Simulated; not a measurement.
# Tc of LaB6 (Pm-3m) from its phonons, part 2 of 2

Wanted: λ, ω_log and Tc of LaB6 (Pm-3m). The cell shown first is a relaxed one, from steps not shown here.

DFT PBE, scalar-relativistic, plane waves, PAW; PAW set soft_1.

So far, coupling constant λ: step 2 (coupling and resistivity: q 2×2×2, k 6×6×6, scattering 8×8×8) 0.234. Also log mean phonon energy ħω_log (meV): step 2 27.8.

## Step 3: Resistivity: scattering mesh 12×12×12

The next rung changes the scattering mesh, which samples the Fermi surface.

input.yaml

```yaml
crystal:
  lattice:
    - [4.1545973604, 0.0, 0.0]
    - [0.0, 4.1545973604, 0.0]
    - [0.0, 0.0, 4.1545973604]
  atoms:
    - { symbol: La, position: [0.0, 0.0, 0.0] }
    - { symbol: B, position: [0.1997760146, 0.5, 0.5] }
    - { symbol: B, position: [0.5, 0.1997760146, 0.5] }
    - { symbol: B, position: [0.8002239854, 0.5, 0.5] }
    - { symbol: B, position: [0.5, 0.8002239854, 0.5] }
    - { symbol: B, position: [0.5, 0.5, 0.1997760146] }
    - { symbol: B, position: [0.5, 0.5, 0.8002239854] }
kpoints:
  mp_grid: { grid: [6, 6, 6] }
hamiltonian:
  xc: pbe
  pseudopotentials: { kind: paw, paw: { folder: soft_1 } }
scf:
  occupations: { method: methfessel_paxton, width: 0.2 }
output:
  eigenvalues: true
phonons:
  method: dfpt
  qmesh: [2, 2, 2]
  temperatures: { t_max: 1000, t_step: 50 }
  qpath:
    path:
      - [[0.0, 0.0, 0.0], [0.0, 0.5, 0.0], [0.5, 0.5, 0.0], [0.0, 0.0, 0.0], [0.5, 0.5, 0.5], [0.0, 0.5, 0.0]]
      - [[0.5, 0.5, 0.5], [0.5, 0.5, 0.0]]
    npoints: 10
  electrical_resistivity:
    mesh: [12, 12, 12]
    temperatures: [20.0, 50.0, 80.0, 100.0, 150.0, 200.0, 273.0, 300.0, 400.0, 500.0, 600.0, 800.0]
  superconductivity: { mesh: [12, 12, 12] }
```

The run is started by

```
dft run input.yaml --threads 8 --pin off --max-ram 20480MiB --backend cpu --events-out ev --progress --plain --runs-dir out
```

Numbers of over 12 decimals in the logs are rounded to 6 here.

The log of the run:

```text
[...]
Crystal: 7 atoms, lattice volume = 71.711 Å³
Basis set: ecut = 420 eV, 1365 PW (Γ), exchange–correlation on 60×60×60 points (8 copies of the dense FFT grid, shifted against one another)
Bands: 22, of which v1, the nominal top of the filled ones, is band 15 counted from 1 (14 counted from 0)
Symmetry: 48 space group operations
k-points: 20 of 216
[...]
SCF iter   1: F=—  HF=-7192.098523 eV  |F-HF|=—  |Δ(HF+E_count)|=         —  Δρ=7.13e-2  dr2=7.42e0  ethr=3.10e-3  ⟨swp⟩=5.2  Hψ=2084  notcnv=0
[...]
SCF iter  11: F=-7189.718900 eV  HF=-7189.718900 eV  |F-HF|=9.09e-13  |Δ(HF+E_count)|=  2.73e-12  S|Δr|=    0.00e0  Δρ=1.94e-8  dr2=3.50e-13  ethr=1.00e-12  ⟨swp⟩=12.2  Hψ=2663  notcnv=0
SCF 1 converged in 11 iterations: F = -7189.718900 eV  dr2 = 3.50e-13
[...]
NSCF: frozen V_eff on 20 k-points
[...]
SCF iter   1: F=—  HF=-7192.098523 eV  |F-HF|=—  |Δ(HF+E_count)|=         —  Δρ=7.13e-2  dr2=7.42e0  ethr=3.10e-3  ⟨swp⟩=5.2  Hψ=2084  notcnv=0
[...]
SCF iter  11: F=-7189.718900 eV  HF=-7189.718900 eV  |F-HF|=2.73e-12  |Δ(HF+E_count)|=  2.73e-12  S|Δr|=    0.00e0  Δρ=1.89e-8  dr2=3.44e-13  ethr=1.00e-12  ⟨swp⟩=3.0  Hψ=830  notcnv=0
SCF 2 converged in 11 iterations: F = -7189.718900 eV  dr2 = 3.44e-13
[...]
SCF converged after 11 iterations
[...]
Free energy (F): -7189.718900 eV
[...]
Internal energy: -7189.716481 eV  (E = F + TS)
E sigma→0 (E₀):  -7189.718295 eV
Entropy (-TS):   -0.002419 eV (-0.346 meV/atom)
Fermi energy:    12.111401 eV
[...]
--- Band table (eV; the first three rows and the last of 20) ---
  k-point 0: bands = [... 11 lower, 10.2293, 10.2293, 10.2293, 12.2854, 12.2854, 12.2854, 13.5977, 13.5977, ... 3 higher]
  k-point 1: bands = [... 11 lower, 9.5916, 9.5916, 10.3145, 11.2764, 12.9753, 12.9753, 13.6273, 13.9005, ... 3 higher]
  k-point 2: bands = [... 11 lower, 8.8816, 8.8816, 10.1019, 10.5025, 13.5416, 13.5416, 13.5845, 14.0472, ... 3 higher]
  k-point 19: bands = [... 11 lower, 9.6942, 9.6942, 9.6942, 13.5109, 13.7870, 13.7870, 13.7870, 13.8024, ... 3 higher]
[...]
ASR residual: 5.283e-6 → 0.000e0 eV/Å²; symmetrization residual: 3.032e-8 eV/Å²
  ASR residual per site (eV/Å²): 5.28e-6 4.47e-6 4.47e-6 4.47e-6 4.47e-6 4.47e-6 4.47e-6
[...]
--- Phonons (arbitrary-q DFPT): 4 irreducible q on the 2×2×2 mesh ---
[...]
interpolated dispersion: 62 rows × 21 modes
[...]
--- Electrical resistivity: potentials and phonons of a 2×2×2 supercell ---
[...]
at the Fermi level of each mesh (of a tensor a third of its trace):
[...]
12×12×12                     0.4098              4.7205    0.2081    0.2237          27.230
          6×6×6                     0.3519              4.0110    0.1705    0.1937          26.917
          3×3×3                     0.7630              2.4615    0.3115    0.3197          32.279
  resistivity on the deck's mesh, µΩ·cm:
[...]
20.00     7.9643e-3              no     7.9643e-3     7.9643e-3     7.9643e-3       1.8625e-2         8.1727e-3
     50.00     5.0295e-1              no     5.0295e-1     5.0295e-1     5.0295e-1       6.1780e-1         4.9701e-1
     80.00      1.3748e0              no      1.3748e0      1.3748e0      1.3748e0        1.4808e0          1.3351e0
    100.00      1.9652e0              no      1.9652e0      1.9652e0      1.9652e0        2.0745e0          1.9021e0
    150.00      3.5417e0              no      3.5417e0      3.5417e0      3.5417e0        3.7158e0          3.4181e0
    200.00      5.3909e0              no      5.3909e0      5.3909e0      5.3909e0        5.6694e0          5.2012e0
    273.00      8.5449e0              no      8.5449e0      8.5449e0      8.5449e0        8.9606e0          8.2560e0
    300.00      9.8033e0              no      9.8033e0      9.8033e0      9.8033e0        1.0255e1          9.4775e0
    400.00      1.4655e1              no      1.4655e1      1.4655e1      1.4655e1        1.5175e1          1.4188e1
    500.00      1.9553e1              no      1.9553e1      1.9553e1      1.9553e1        2.0079e1          1.8935e1
    600.00      2.4330e1              no      2.4330e1      2.4330e1      2.4330e1        2.4863e1          2.3550e1
    800.00      3.3450e1              no      3.3450e1      3.3450e1      3.3450e1        3.4042e1          3.2328e1
[...]
vibrations of 8 cells: unjudged by the run; compare a larger repeat
[...]
--- Superconductivity: potentials and phonons of a 2×2×2 supercell ---
           mesh         λ    ħω_log (meV)  μ* declared at (meV)
       12×12×12    0.2081          27.230               57.185
          6×6×6    0.1705          26.917               56.253
          3×3×3    0.3115          32.279               62.145
  λ by the species' shares of the modes' patterns: La 0.1170, B 0.0911
[...]
0.08      0.006         0.006    none_found    none_found    none_found    none_found     none_found
      0.10      0.000         0.000    none_found    none_found    none_found    none_found     none_found
      0.12      0.000         0.000    none_found    none_found    none_found    none_found     none_found
      0.13      0.000         0.000    none_found    none_found    none_found    none_found     none_found
      0.14      0.000         0.000    none_found    none_found    none_found    none_found     none_found
      0.16      0.000         0.000    none_found    none_found    none_found    none_found     none_found
      0.20          -             -    none_found    none_found    none_found    none_found     none_found
  none_found: no transition down to 0.1 K
[...]
not converged in the mesh (λ): between neighbouring meshes, the two finest first, λ moves by 18.04 % and 82.67 % and the anisotropic transition temperature over the full bandwidth at μ* = 0.13 by nothing (neither mesh has one) and nothing (neither mesh has one); converged means that the two finest part by at most 2.00 % and 5.00 %
  vibrations of 8 cells: unjudged by the run; compare a larger repeat
[...]
```

Run time: 11 min. Hardware: 8 threads of Arm Neoverse N1, shared host; peak memory 5.7 GiB.

This step gave:

| Property | Result |
| --- | --- |
| resistivity at 300 K | 9.803 μΩ cm |
| coupling constant λ | 0.2081 |
| density of states at the Fermi level | 0.4098 states/eV a spin and cell |
| log mean phonon energy ħω_log | 27.23 meV |
| transport coupling constant λ_tr | 0.2237, 0.2237, 0.2237 (xx, yy, zz) |
| Drude plasma energy | 4.721, 4.721, 4.721 eV (xx, yy, zz) |
| resistivity times mean free path | 20.28, 20.28, 20.28 × 10⁻¹⁶ Ω m² (xx, yy, zz) |
| second-moment phonon energy ħω₂ | 57.19 meV |

An empty cell: under 1 mK by a formula, or no transition down to the floor of the Eliashberg search. Transition temperatures:

| μ* | McMillan Tc (K) | Allen–Dynes Tc (K) |
| --- | --- | --- |
| 0.08 | 0.00612 | 0.00616 |
| 0.1 | - | - |
| 0.12 | - | - |
| 0.13 | - | - |
| 0.14 | - | - |
| 0.16 | - | - |
| 0.2 | - | - |

The Eliashberg function α²F has structure finer than the step of the table below, so its rows give means over 5 meV, whole bins alone (the curve runs from 0.62 to 158 meV). Peaks (meV: height): α²F 13.0: 0.386, 68.8: 0.123, 86.1: 0.952; α²F tr 13.0: 0.486, 68.8: 0.146, 86.1: 0.750, 139.4: 0.145.

The Eliashberg function α²F by phonon energy; means over each step:

```csv
phonon energy (meV),α²F,α²F tr
5,2.9e-4,1.6e-4
10,0.0689,0.0711
15,0.0768,0.0933
20,1.6e-5,8.2e-6
25,0.00133,6.7e-4
30,0.00316,0.00217
35,0.00814,0.00805
40,0.0150,0.0171
45,0.00661,0.00723
50,0.0137,0.0155
55,0.0133,0.0136
60,0.0254,0.0263
65,0.0426,0.0487
70,0.0763,0.0959
75,0.00817,0.00962
80,1.8e-4,2.7e-4
85,0.343,0.314
90,0.00973,0.00655
95,0.00163,0.00149
100,0.00348,0.00284
105,0.00591,0.00554
110,0.00372,0.00425
115,0.00218,0.00367
120,1.7e-5,2.5e-5
125,0,0
130,0,0
135,0.0245,0.0235
140,0.0579,0.0702
145,0.0304,0.0351
150,0.0255,0.0256
155,0.00859,0.00732
```

The Eliashberg function α²F has structure finer than the step of the table below, so its rows give means over 5 meV, whole bins alone (the curve runs from 0.62 to 158 meV). Peaks (meV: height): α²F 13.0: 0.386, 68.8: 0.123, 86.1: 0.952; La 13.0: 0.385; B 68.8: 0.123, 86.1: 0.952.

Eliashberg function α²F against phonon energy; means over each step:

```
phonon energy (meV)      α²F      La        B
                  5   2.9e-4  2.2e-4   4.0e-5
                 10   0.0689  0.0681   7.9e-4
                 15   0.0768  0.0764   3.6e-4
                 20   1.6e-5  8.2e-6   1.6e-5
                 25  0.00133  2.0e-4  0.00117
                 30  0.00316  1.4e-4  0.00298
                 35  0.00814  1.0e-4  0.00805
                 40   0.0150  6.8e-5   0.0150
                 45  0.00661       0  0.00660
                 50   0.0137       0   0.0137
                 55   0.0133       0   0.0133
                 60   0.0254       0   0.0254
                 65   0.0426       0   0.0426
                 70   0.0763       0   0.0763
                 75  0.00817       0  0.00817
                 80   1.8e-4       0   1.8e-4
                 85    0.343  2.5e-5    0.343
                 90  0.00973       0  0.00973
                 95  0.00163       0  0.00163
                100  0.00348       0  0.00348
                105  0.00591       0  0.00591
                110  0.00372       0  0.00372
                115  0.00218       0  0.00218
                120   1.7e-5       0   1.7e-5
                125        0       0        0
                130        0       0        0
                135   0.0245       0   0.0245
                140   0.0579       0   0.0579
                145   0.0304       0   0.0304
                150   0.0255       0   0.0255
                155  0.00859       0  0.00859
```

## Step 4: What came out

| Item | Value |
| --- | --- |
| meshes | q 2×2×2, k 6×6×6, scattering 12×12×12 |
| coupling constant λ | 0.208 |
| log mean phonon energy ħω_log | 27.2 meV |

In words: In the last run (PBE, q 2×2×2, k 6×6×6, scattering 12×12×12), with λ = 0.21 and ħω_log = 27.2 meV, Tc at μ* = 0.13 is under 1 mK by the formulas. In that run Allen and Dynes's formula gives no transition above 0.05 K at μ* = 0.10 or more. By the run's own test λ is not converged in the fine mesh: it moves by 18 % between the two finest, and by up to 116 % in the other runs. The run's transport test calls it not converged in the mesh; ρ(300 K) moves by 65 % in the component that moves most. These meshes are coarse. Over the runs, λ takes the values 0.234 and 0.208, in the order shown. μ* is a typed number, phonons are harmonic, and spin fluctuations are left out; with λ this near or under μ*(1 + 0.62 λ), the formulas give Tc only to its order of magnitude, or none.

[Logs are printed without paths, hosts, clocks, repeated set-up lines and the standing remarks that a program may print on its own settings, such as how far it seeks lower states.]

[Hosts, paths, dates, database ids (printed as entryN), source tags and the programs' standing remarks are cut or masked in the printed files.]
